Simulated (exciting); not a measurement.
# Electron–core-hole interaction in the S L₂,₃ spectrum of CaCu2S2

How far do the exchange and direct terms reshape the S L₂,₃ edge of CaCu2S2?

Calculated with exciting sodium; X-ray absorption, core-level Bethe-Salpeter equation, exchange and statically screened direct term, Tamm-Dancoff, all-electron LAPW+lo PBEsol.

This is a report of a sequence of runs, with most program output left out.

## 1. The structure

It takes space group P-3m1 (No. 164, trigonal). Conventional cell: a = 3.940 Å, b = 3.940 Å, c = 6.523 Å, α = 90.00°, β = 90.00°, γ = 120.00°. Nearest to Cu lie 4 S at 2.41 Å. Nearest to Ca lie 6 S at 2.81 Å. Nearest to S lie 4 Cu at 2.41 Å and 3 Ca at 2.81 Å. Farther neighbours and most contacts between anions are not listed.

Coordinates:

```cif
data_structure
_symmetry_space_group_name_H-M 'P 1'
_symmetry_Int_Tables_number 1
_cell_length_a 3.9400
_cell_length_b 3.9400
_cell_length_c 6.5230
_cell_angle_alpha 90.000
_cell_angle_beta 90.000
_cell_angle_gamma 120.000
_cell_volume 87.69
loop_
_atom_site_label
_atom_site_type_symbol
_atom_site_fract_x
_atom_site_fract_y
_atom_site_fract_z
_atom_site_occupancy
Cu1 Cu 0.66667 0.33333 0.62351 1
Cu2 Cu 0.33333 0.66667 0.37649 1
Ca3 Ca 0.00000 0.00000 0.00000 1
S4 S 0.66667 0.33333 0.25370 1
S5 S 0.33333 0.66667 0.74630 1
```

Differences between curves are given as r.m.s. difference over r.m.s. height.

## 2. Ground state

The species files are the program's own, with muffin-tin radii set in the input.

File input.xml:

```
<input>
  <title>CaCu2S2</title>
  <structure speciespath="." autormt="false" epslat="1.0e-5">
    <crystal>
      <basevect>7.4455208552 0.0000000000 0.0000000000</basevect>
      <basevect>-3.7227604276 6.4480102050 0.0000000000</basevect>
      <basevect>0.0000000000 0.0000000000 12.3266835087</basevect>
    </crystal>
    <species speciesfile="Cu.xml" rmt="2.240">
      <atom coord="0.6666666667 0.3333333333 0.6235100000"/>
      <atom coord="0.3333333333 0.6666666667 0.3764900000"/>
    </species>
    <species speciesfile="Ca.xml" rmt="2.464">
      <atom coord="0.0000000000 0.0000000000 0.0000000000"/>
    </species>
    <species speciesfile="S.xml" rmt="2.181">
      <atom coord="0.6666666667 0.3333333333 0.2537000000"/>
      <atom coord="0.3333333333 0.6666666667 0.7463000000"/>
    </species>
  </structure>
  <groundstate do="fromscratch" xctype="GGA_PBE_SOL" ngridk="5 5 2" rgkmax="7" gmaxvr="14" nempty="8" swidth="0.001" maxscl="100" epsengy="1e-5"/>
</input>
```

Started as:

```console
> OMP_NUM_THREADS=1 mpirun -n 4 exciting
```

The job ended after 34 s (4 MPI ranks of Arm Neoverse V2, shared host).

The warnings file holds hints only, no warning.

The mesh shows a gap of 0.97 eV. Core levels (Dirac, from the valence top):

```
atom  level  energy (eV)
   S  1s1/2      -2395.8
   S  2s1/2       -205.5
   S  2p1/2       -151.4
   S  2p3/2       -150.2
```

## 3. A richer basis for the empty states

Each species file gets more local orbitals, built from u and its energy derivative at 0.15 Ha and u at 0.9 Ha.

input.xml is that of step 2.

File SPECIES.xml, added lines:

```
<lo l="L">  <!-- L = 0, 1, 2 -->
  <wf matchingOrder="0" trialEnergy="0.1500" searchE="false"/>
  <wf matchingOrder="1" trialEnergy="0.1500" searchE="false"/>
  <wf matchingOrder="0" trialEnergy="0.9000" searchE="false"/>
</lo>
```

Started as:

```console
> OMP_NUM_THREADS=1 mpirun -n 4 exciting
```

It took 40 s on 4 MPI ranks.

Against the first ground state the total energy moves by -9 meV an atom and the gap by -0.01 eV.

## 4. Screening, kernels and BSE for S atom 4

The absorber has 4 Cu at 2.41 Å and 3 Ca at 2.81 Å (7-fold, site symmetry 3m).

Edit input.xml of step 3 so:

```diff
@@ -20,3 +20,19 @@
   </structure>
-  <groundstate do="fromscratch" xctype="GGA_PBE_SOL" ngridk="5 5 2" rgkmax="7" gmaxvr="14" nempty="8" swidth="0.001" maxscl="100" epsengy="1e-5"/>
+  <groundstate do="skip" xctype="GGA_PBE_SOL" ngridk="5 5 2" rgkmax="7" gmaxvr="14" nempty="8" swidth="0.001" maxscl="100" epsengy="1e-5"/>
+  <xs xstype="BSE" ngridk="4 4 2" ngridq="4 4 2" vkloff="0.097 0.273 0.493" rgkmax="7" nempty="40" gqmax="3" lmaxapwwf="5" lmaxemat="3" broad="0.01654" tevout="true">
+    <energywindow intv="5.110 6.774" points="452"/>
+    <screening screentype="full" nempty="64"/>
+    <BSE xas="true" xasspecies="3" xasatom="1" xasedge="L23" bsetype="singlet" nstlxas="1 36"/>
+    <qpointset>
+      <qpoint>0 0 0</qpoint>
+    </qpointset>
+    <plan>
+      <doonly task="xsgeneigvec"/>
+      <doonly task="writepmatxs"/>
+      <doonly task="scrgeneigvec"/>
+      <doonly task="scrwritepmat"/>
+      <doonly task="screen"/>
+      <doonly task="scrcoulint"/>
+    </plan>
+  </xs>
 </input>
```

File input.xml for the exchange start (cutoff and plan only):

```
  gqmax="2.5"
  <plan>
    <doonly task="exccoulint"/>
  </plan>
```

File input.xml for the last start (plan only):

```
  <plan>
    <doonly task="bse"/>
  </plan>
```

Started as:

```console
> OMP_NUM_THREADS=1 mpirun -n 4 exciting
> OMP_NUM_THREADS=1 mpirun -n 4 exciting
> OMP_NUM_THREADS=4 exciting
```

The job ended after 22 min (4 MPI ranks).

Wall time by task: xsgeneigvec 5.8 s, writepmatxs 5.4 s, scrgeneigvec 6.5 s, scrwritepmat 3.8 s, screen 1.9 min, scrcoulint 5.5 min, exccoulint 11 min, bse 2.9 min.

The S L₂,₃ spectrum of S atom 4 (energy from the Kohn–Sham onset, core level to the lowest empty state found on the meshes used, 151.06 eV; the ground-state mesh sets it, and the shifted mesh has its lowest transition 0.94 eV above it; Im ε scaled to the maximum of the singlet run; cut below the end of the band set):

```
E (eV)  isotropic  ε ⊥ c  ε ∥ c
  -3.0       0.02   0.02   0.02
  -2.5       0.03   0.03   0.03
  -2.0       0.04   0.04   0.04
  -1.5       0.05   0.05   0.05
  -1.0       0.08   0.08   0.08
  -0.5       0.14   0.14   0.14
   0.0       0.32   0.31   0.32
   0.5       0.35   0.36   0.32
   1.0       0.39   0.40   0.36
   1.5       0.44   0.44   0.43
   2.0       0.47   0.47   0.47
   2.5       0.47   0.47   0.48
   3.0       0.43   0.42   0.46
   3.5       0.43   0.42   0.45
   4.0       0.42   0.41   0.42
   4.5       0.44   0.44   0.43
   5.0       0.45   0.46   0.45
   5.5       0.46   0.46   0.46
   6.0       0.51   0.52   0.50
   6.5       0.55   0.54   0.56
   7.0       0.63   0.62   0.65
   7.5       0.67   0.66   0.69
   8.0       0.74   0.73   0.75
   8.5       0.74   0.75   0.73
   9.0       0.79   0.80   0.77
   9.5       0.89   0.89   0.89
  10.0       1.00   1.02   0.96
  10.5       0.96   0.99   0.89
  11.0       0.93   0.95   0.90
  11.5       0.92   0.93   0.91
  12.0       0.88   0.86   0.91
  12.5       0.85   0.83   0.88
  13.0       0.88   0.87   0.91
  13.5       0.92   0.91   0.93
  14.0       0.91   0.91   0.89
  14.5       0.87   0.88   0.85
  15.0       0.93   0.94   0.92
  15.5       0.92   0.93   0.90
  16.0       0.81   0.82   0.78
  16.5       0.80   0.81   0.78
  17.0       0.75   0.75   0.76
  17.5       0.71   0.71   0.72
  18.0       0.72   0.71   0.74
  18.5       0.80   0.79   0.82
  19.0       0.81   0.79   0.84
```

Maxima (height): 2.2 eV (0.49), 10.0 eV (1.00), 11.1 eV (0.94), 13.6 eV (0.92), 15.2 eV (0.96) and 18.7 eV (0.82).

The Hamiltonian has 6912 rows. The lowest groups of eigenvalues and the brightest ones, on the scale above (the program counts from the shifted mesh's onset, 0.94 eV higher). Core spinors bring spin-forbidden partners, so dark means forbidden by spin or by symmetry, and the shifted mesh splits states that symmetry would keep together:

```csv
energy (eV),states within 10 meV,relative strength
0.104,2,0.53
0.115,2,1.00
0.589,4,0.16
0.637,4,0.085
0.681,4,0.11
0.716,4,0.11
1.369,2,0.70
9.713,6,0.27
11.720,10,0.28
15.198,6,0.35
15.218,6,0.28
```

## 5. Independent particles

Edit input.xml of step 4 so:

```diff
@@ -24,3 +24,3 @@
     <screening screentype="full" nempty="64"/>
-    <BSE xas="true" xasspecies="3" xasatom="1" xasedge="L23" bsetype="singlet" nstlxas="1 36"/>
+    <BSE xas="true" xasspecies="3" xasatom="1" xasedge="L23" bsetype="IP" nstlxas="1 36"/>
     <qpointset>
@@ -29,8 +29,3 @@
     <plan>
-      <doonly task="xsgeneigvec"/>
-      <doonly task="writepmatxs"/>
-      <doonly task="scrgeneigvec"/>
-      <doonly task="scrwritepmat"/>
-      <doonly task="screen"/>
-      <doonly task="scrcoulint"/>
+      <doonly task="bse"/>
     </plan>
```

Started as:

```console
> OMP_NUM_THREADS=4 exciting
```

Run time: 1.5 s. Hardware: 4 threads.

Maxima (height): 3.1 eV (0.36), 12.1 eV (0.84), 14.1 eV (0.89), 15.8 eV (1.03) and 17.0 eV (0.94); 1 lower ones aren't listed; the curve is highest at the end of the window. Against the singlet run the r.m.s. difference is 26 %. Moving the earlier curve by +2.4 eV leaves 12 %. The highest maximum lies at 15.8 eV (1.03), against 10.0 eV (1.00).

## 6. Exchange alone

Edit input.xml of step 5 so:

```diff
@@ -24,3 +24,3 @@
     <screening screentype="full" nempty="64"/>
-    <BSE xas="true" xasspecies="3" xasatom="1" xasedge="L23" bsetype="IP" nstlxas="1 36"/>
+    <BSE xas="true" xasspecies="3" xasatom="1" xasedge="L23" bsetype="RPA" nstlxas="1 36"/>
     <qpointset>
```

Started as:

```console
> OMP_NUM_THREADS=4 exciting
```

Run time: 3.5 min. Hardware: 4 threads.

Maxima (height): 3.1 eV (0.34), 12.1 eV (0.80), 14.1 eV (0.87), 15.8 eV (1.02) and 17.1 eV (0.95); 1 lower ones aren't listed; the curve is highest at the end of the window. The spectrum differs from the independent-particle run by 4 % r.m.s.

## 7. Coarser mesh

Changed against the first singlet run: k mesh from 4×4×2 to 3×3×1.

Edit input.xml of step 6 so:

```diff
@@ -21,6 +21,6 @@
   <groundstate do="skip" xctype="GGA_PBE_SOL" ngridk="5 5 2" rgkmax="7" gmaxvr="14" nempty="8" swidth="0.001" maxscl="100" epsengy="1e-5"/>
-  <xs xstype="BSE" ngridk="4 4 2" ngridq="4 4 2" vkloff="0.097 0.273 0.493" rgkmax="7" nempty="40" gqmax="3" lmaxapwwf="5" lmaxemat="3" broad="0.01654" tevout="true">
+  <xs xstype="BSE" ngridk="3 3 1" ngridq="3 3 1" vkloff="0.097 0.273 0.493" rgkmax="7" nempty="40" gqmax="3" lmaxapwwf="5" lmaxemat="3" broad="0.01654" tevout="true">
     <energywindow intv="5.110 6.774" points="452"/>
     <screening screentype="full" nempty="64"/>
-    <BSE xas="true" xasspecies="3" xasatom="1" xasedge="L23" bsetype="RPA" nstlxas="1 36"/>
+    <BSE xas="true" xasspecies="3" xasatom="1" xasedge="L23" bsetype="singlet" nstlxas="1 36"/>
     <qpointset>
@@ -29,3 +29,8 @@
     <plan>
-      <doonly task="bse"/>
+      <doonly task="xsgeneigvec"/>
+      <doonly task="writepmatxs"/>
+      <doonly task="scrgeneigvec"/>
+      <doonly task="scrwritepmat"/>
+      <doonly task="screen"/>
+      <doonly task="scrcoulint"/>
     </plan>
```

File input.xml for the exchange start (cutoff and plan only):

```
  gqmax="2.5"
  <plan>
    <doonly task="exccoulint"/>
  </plan>
```

File input.xml for the last start (plan only):

```
  <plan>
    <doonly task="bse"/>
  </plan>
```

Started as:

```console
> OMP_NUM_THREADS=1 mpirun -n 4 exciting
> OMP_NUM_THREADS=1 mpirun -n 4 exciting
> OMP_NUM_THREADS=4 exciting
```

Run time: 6.8 min. Hardware: 4 MPI ranks.

These settings are cheaper. The spectrum differs from the singlet run by 12 % r.m.s. The highest maximum lies at 14.4 eV (1.09), against 10.0 eV (1.00). The first bright state moves from 0.10 to 0.30 eV. A coarse mesh samples few band energies, and it inflates the long-range part of the attraction.

| E (eV) | first run | this run |
| --- | --- | --- |
| -3.0 | 0.02 | 0.02 |
| -2.0 | 0.04 | 0.04 |
| -1.0 | 0.08 | 0.07 |
| 0.0 | 0.32 | 0.28 |
| 1.0 | 0.39 | 0.42 |
| 2.0 | 0.47 | 0.49 |
| 3.0 | 0.43 | 0.43 |
| 4.0 | 0.42 | 0.37 |
| 5.0 | 0.45 | 0.39 |
| 6.0 | 0.51 | 0.48 |
| 7.0 | 0.63 | 0.60 |
| 8.0 | 0.74 | 0.72 |
| 9.0 | 0.79 | 0.90 |
| 10.0 | 1.00 | 0.98 |
| 11.0 | 0.93 | 0.85 |
| 12.0 | 0.88 | 0.76 |
| 13.0 | 0.88 | 0.99 |
| 14.0 | 0.91 | 1.00 |
| 15.0 | 0.93 | 1.00 |
| 16.0 | 0.81 | 0.96 |
| 17.0 | 0.75 | 0.83 |
| 18.0 | 0.72 | 0.66 |
| 19.0 | 0.81 | 0.61 |

## 8. The levels of theory side by side

```csv
level,curve passes 0.15 (eV),highest maximum (eV),its height
IP,1.1,15.8,1.03
RPA,1.1,15.8,1.02
singlet,-0.4,10.0,1.00
```

```csv
E (eV),IP,RPA,singlet
-3.0,0.01,0.01,0.02
-2.0,0.02,0.02,0.04
-1.0,0.03,0.02,0.08
0.0,0.04,0.04,0.32
1.0,0.14,0.14,0.39
2.0,0.26,0.24,0.47
3.0,0.36,0.34,0.43
4.0,0.34,0.33,0.42
5.0,0.34,0.33,0.45
6.0,0.33,0.31,0.51
7.0,0.36,0.34,0.63
8.0,0.45,0.42,0.74
9.0,0.52,0.49,0.79
10.0,0.63,0.59,1.00
11.0,0.79,0.74,0.93
12.0,0.83,0.80,0.88
13.0,0.80,0.77,0.88
14.0,0.89,0.87,0.91
15.0,0.85,0.83,0.93
16.0,1.01,1.01,0.81
17.0,0.94,0.94,0.75
18.0,0.86,0.87,0.72
19.0,0.96,0.97,0.81
```

## 9. What came out

| Quantity | Value |
| --- | --- |
| absorber and edge | S L₂,₃, atom 4 |
| surroundings | 4 Cu at 2.41 Å and 3 Ca at 2.81 Å (7-fold, site symmetry 3m) |
| first bright state | 0.10 eV from the Kohn–Sham onset, on this mesh |
| highest maximum | 10.0 eV |
| cost of the BSE run | 22 min on 4 MPI ranks of Arm Neoverse V2, shared host; the last task ran on as many threads |

**Reading.** Is a core exciton bound? Undecided on this mesh: the first bright state (over 5 % of the brightest) lies at 0.10 eV from the Kohn–Sham onset and at -0.84 eV from the lowest bare transition of its own mesh. Exchange alone changes the independent-particle spectrum by 4 % r.m.s. With 32 k points the binding energies are rough, and fine structure above the first lines is partly noise of the mesh. Exchange and the short-range direct term aren't converged in the kernel cutoff. The zero comes from the unshifted 5×5×2 ground-state mesh; it is exact only where the band minimum lies on that mesh. The conduction states carry no spin here, so the exchange coupling to the spinor core hole is only partly held. The Kohn–Sham onset, 151 eV, is no photon energy (tabulated edge of the element: 162.5 eV): the scale needs a rigid shift. No quasiparticle correction widens the gap or stretches the bands. Vibrations and energy-dependent lifetimes are left out. The structure is a published determination, not relaxed.

[Logs are printed without paths, hosts, clocks, repeated set-up lines and the standing remarks that a program may print on its own settings, such as how far it seeks lower states.]

[Hosts, paths, dates, database ids (printed as entryN), source tags and the programs' standing remarks are cut or masked in the printed files.]
